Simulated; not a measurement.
# Charge state −1 of Te_O in Li2O (Fm-3m), part 2 of 2

Wanted: the geometry of Te_O at charge −1 in Li2O (Fm-3m), and the states that it brings. We take a cell of 81 host atoms with 1 O taken out and 1 Te put in.

Plane-wave PAW DFT, PBEsol and r2SCAN; relaxation and single points of a defect supercell at fixed charge in a uniform background.

So far. Step 3 (Single point on the relaxed structure): Under PBEsol at the first k-point of a 2×2×2 shifted mesh, the highest filled state is spin up, spread over 32 of 81 atoms, and the lowest empty one, 0.36 eV above it, is spin up, spread over 66 of 81 atoms. Step 4 (Single point, r2SCAN): Under r2SCAN at one point at (¼, ¼, ¼), the highest filled state is spin up, spread over 26 of 81 atoms, and the lowest empty one, 0.49 eV above it, is spin up, spread over 65 of 81 atoms.

## 4. Single point, r2SCAN (continued)

Spin density in the ac plane at fractional y = 0.333, through the centre, with atoms of O and Te within 0.45 Å of it.

Ten even steps from '_' (-0.67 × 1e-2 e/Å³) to '@' (4.57 × 1e-2 e/Å³), each cell a mean:
```
................__::--............----____............
............::::............................::........
..............::............................::::......
......................................................
......................................................
......................................................
......................................................
......................................................
......................................................
......................................................
......................................................
......................................................
......................................................
......................................................
..............____....................................
..............::++##--................................
................++@@++................................
..................::..................................
......................................................
..................::------::..........................
..................::==++++==::........................
....................::==++==::........................
..............::++--..::--==::....==::................
..............__--%%--....::::..::%%++__..............
```
Columns run along a (9.7 Å), rows up along c (9.7 Å). Atoms in or near the plane, at fractional coordinates: O at (0.00, 0.00), O at (0.01, 0.32), O at (0.01, 0.67), O at (0.32, 0.01), O at (0.33, 0.34), O at (0.32, 0.67), O at (0.67, 0.01), O at (0.67, 0.32), Te at (0.67, 0.67).

From the caveats of place-levels on the PBEsol run of this state at a 2×2×2 shifted mesh, each cut to its opening words:

- charge −1 (1 μB): it parts from the run at its places by a charge that spreads by about 2.2 Å along one vector (1.4 Å or more is wide), by its potential at epsilon 2.94, taken [...]
- charge −1 (1 μB): a band-filling correction moves a carrier to the host's band edge, which changes its energy by -0.195 eV
- charge −1 (1 μB): its alignment with the host at atomic sites is doubtful: the mean over the far sites moves by +0.4572 eV from their farther parts to their nearer, more than [...]
- charge −1 (1 μB): the host's ions (past the first shell or, of a walk that freed a part, those that it held) aren't shown at rest: they stand up to 0.120 Å off their sites, 3.35 [...]
- charge −1 (1 μB): its displacements don't fall off away from the defect: farther atoms stand 0.021 Å off the host's places

## 5. Results

| Quantity | Value |
| --- | --- |
| charge | −1 |
| total moment | 1.00 μB, locked in the input |
| energy gained in the first finished relaxation of this state as set up | 7.17 eV, from the randomly displaced start |
| largest displacement from the ideal sites (PBEsol) | 0.41 Å |
| neighbours of Te72 (PBEsol) | Li 2.35, Li 2.35, Li 2.35, Li 2.35, Li 2.35, Li 2.36, Li 2.36, Li 2.36 Å |
| move of Te72 off its site | 0.03 Å |
| highest filled state at the first k-point (PBEsol, 2×2×2 shifted mesh) | spin up, spread over 32 of 81 atoms |
| lowest empty state at the first k-point (PBEsol, 2×2×2 shifted mesh) | 0.36 eV above it, spin up, spread over 66 of 81 atoms |
| highest filled state at the first k-point (r2SCAN, one point at (¼, ¼, ¼)) | spin up, spread over 26 of 81 atoms |
| lowest empty state at the first k-point (r2SCAN, one point at (¼, ¼, ¼)) | 0.49 eV above it, spin up, spread over 65 of 81 atoms |

At charge −1 the cell relaxes by 7.17 eV from its start (a figure that depends in part on that start) in its first finished relaxation; after the last one (PBEsol) atoms stand up to 0.41 Å from the ideal sites; at the first k-point (PBEsol, 2×2×2 shifted mesh) the highest filled state is spread over 32 of 81 atoms and the lowest empty one lies 0.36 eV above it. place-levels (PBEsol) holds charge −1 at 1 μB, and puts (0/−1) at 5.16 eV (with band filling) above the valence top, with a gap of 4.88 eV. The energy fell by 7.172 eV from the randomly displaced start; against the sites as typed, Li34 ends farthest off, by 0.41 Å, once the mean shift is taken out. Under PBEsol at a 2×2×2 shifted mesh the largest force component on this structure is 0.28 eV/Å, so it isn't at rest in these settings. Against a neutral run at the same places, place-levels reads the difference in charge as wide (2.23 Å where it is widest against the cell, wide from 1.37 Å); the carrier so read can be that of either run. Under PBEsol at a 2×2×2 shifted mesh, the place-levels run that reads this state adds a band-filling term of -0.20 eV, which it does where it finds carriers beyond a band edge of the host. Under PBEsol the spin or a carrier reads as spread out; as far as it is, those hyperfine couplings shrink as the cell grows and aren't those of a centre alone. Under r2SCAN at one point at (¼, ¼, ¼), the place-levels run that reads this state adds a band-filling term of -0.15 eV, which it does where it finds carriers beyond a band edge of the host. Under r2SCAN the spin or a carrier reads as spread out; as far as it is, those hyperfine couplings shrink as the cell grows and aren't those of a centre alone. Keep in mind (PBEsol results): PBEsol makes the gap too small and tends to spread out bound carriers; spin–orbit coupling, which can matter with heavy atoms, is left out; force components of up to 0.28 eV/Å remain in a run at the final settings.

Wall times in the study that this comes from, which may hold more runs than are used here, on shared hosts:

| run | level | formula | atoms | charge | k-mesh | cutoff | hardware | runs | wall time |
| --- | --- | --- | --- | --- | --- | --- | --- | --- | --- |
| relaxation of atoms | PBEsol, spin-polarised | Li54TeO26 | 81 | -1 to +1 | 1×1×1 | 420 eV | 4 threads of Arm Neoverse V1 | 2 | 2.5 to 3.3 min each |
| relaxation of atoms | PBEsol | Li54TeO26; Li2O | 81 | 0 | 1×1×1 | 420 eV | 4 threads of Arm Neoverse V1 | 2 | 37 to 52 s each |
| write-host-input (post-processing) | PBEsol | Li2O | 3 | 0 | – | – | 4 threads of Arm Neoverse V1 | 2 | 0.43 to 0.66 s each |
| relaxation of atoms and bands | PBEsol | Li2O | 3 | 0 | 3×3×3 | 420 eV | 4 threads of Arm Neoverse V1 | 1 | 0.98 s |
| SCF and fields at the nuclei, from a saved state | PBEsol, spin-polarised | Li54TeO26 | 81 | -1 to +1 | 2×2×2 | 420 eV | 4 threads of Arm Neoverse V1 | 2 | 2.6 to 2.9 min each |
| SCF, from a saved state | PBEsol | Li54TeO26 | 81 | 0 | 2×2×2 | 420 eV | 4 threads of Arm Neoverse V1 | 3 | 48 to 67 s each |
| SCF and bands | PBEsol | Li2O | 3 | 0 | 6×6×6 | 420 eV | 4 threads of Arm Neoverse V1 | 1 | 1 s |
| place-levels (post-processing) | PBEsol | Li54TeO26 | 81 | 0 | – | – | 4 threads of Arm Neoverse V1 | 2 | 0.13 to 0.42 s each |
| SCF and fields at the nuclei | r2SCAN, spin-polarised | Li54TeO26 | 81 | -1 to +1 | 1×1×1 | 500 eV | 4 threads of Arm Neoverse V1 | 2 | 95 to 100 s each |
| SCF | r2SCAN | Li54TeO26 | 81 | 0 | 1×1×1 | 500 eV | 4 threads of Arm Neoverse V1 | 1 | 29 s |
| write-host-input (post-processing) | r2SCAN | Li2O | 3 | 0 | – | – | 4 threads of Arm Neoverse V1 | 1 | 0.68 s |
| SCF and bands | r2SCAN | Li2O | 3 | 0 | 3×3×3 | 500 eV | 4 threads of Arm Neoverse V1 | 1 | 1.4 s |
| place-levels (post-processing) | r2SCAN | Li54TeO26 | 81 | 0 | – | – | 4 threads of Arm Neoverse V1 | 1 | 0.24 s |
| place-levels (post-processing) (altered settings) | PBEsol | Li54TeO26 | 81 | 0 | – | – | 4 threads of Arm Neoverse V1 | 2 | 0.26 to 0.4 s each |
| relaxation of atoms (altered settings) | PBEsol | Li54TeO26 | 81 | 0 | 1×1×1 | 420 eV | 4 threads of Arm Neoverse V1 | 1 | 52 s |
| cell relaxation | PBEsol | Li2O | 3 | 0 | 10×10×10 | 420 eV | 4 threads of Arm Neoverse V2 | 1 | 4.2 s |
| DFPT phonons | PBEsol | Li2O | 3 | 0 | 9×9×9 | 420 eV | 4 threads of Arm Neoverse V2 | 1 | 2.9 s |
| SCF | PBEsol | Li2O | 3 to 81 | 0 | 1×1×1 to 10×10×10 | 420 eV | 4 threads of Arm Neoverse V1 | 2 | 0.84 to 4.4 s each |
| relaxation of atoms | r2SCAN, spin-polarised | O | 2 | 0 | 1×1×1 | 500 eV | 2 threads of Arm Neoverse V2 | 1 | 3.1 min |
| cell relaxation | r2SCAN | Te; Li | 1 to 3 | 0 | 10×10×7 to 15×15×15 | 500 eV | 2 threads of Arm Neoverse V2 | 2 | 3.8 s to 3.1 min each |
| relaxation of atoms | PBEsol, spin-polarised | O | 2 | 0 | 1×1×1 | 420 eV | 2 threads of Arm Neoverse V2 | 1 | 40 s |
| cell relaxation | PBEsol | Te; Li | 1 to 3 | 0 | 10×10×7 to 15×15×15 | 420 eV | 2 threads of Arm Neoverse V2 | 2 | 2.5 to 62 s each |

Each time is that of one step. Some steps read the files of earlier runs, which need not all be listed here.

[Logs are printed without paths, hosts, clocks, repeated set-up lines and the standing remarks that a program may print on its own settings, such as how far it seeks lower states.]

[Hosts, paths, dates, database ids (printed as entryN), source tags and the programs' standing remarks are cut or masked in the printed files.]

[A defect's name tells the site on which it was built; relaxed atoms can leave that site.]

[For some hosts the program warned that the k-mesh of the response run may be too coarse for force constants and the static dielectric constant; such warnings are not shown here.]
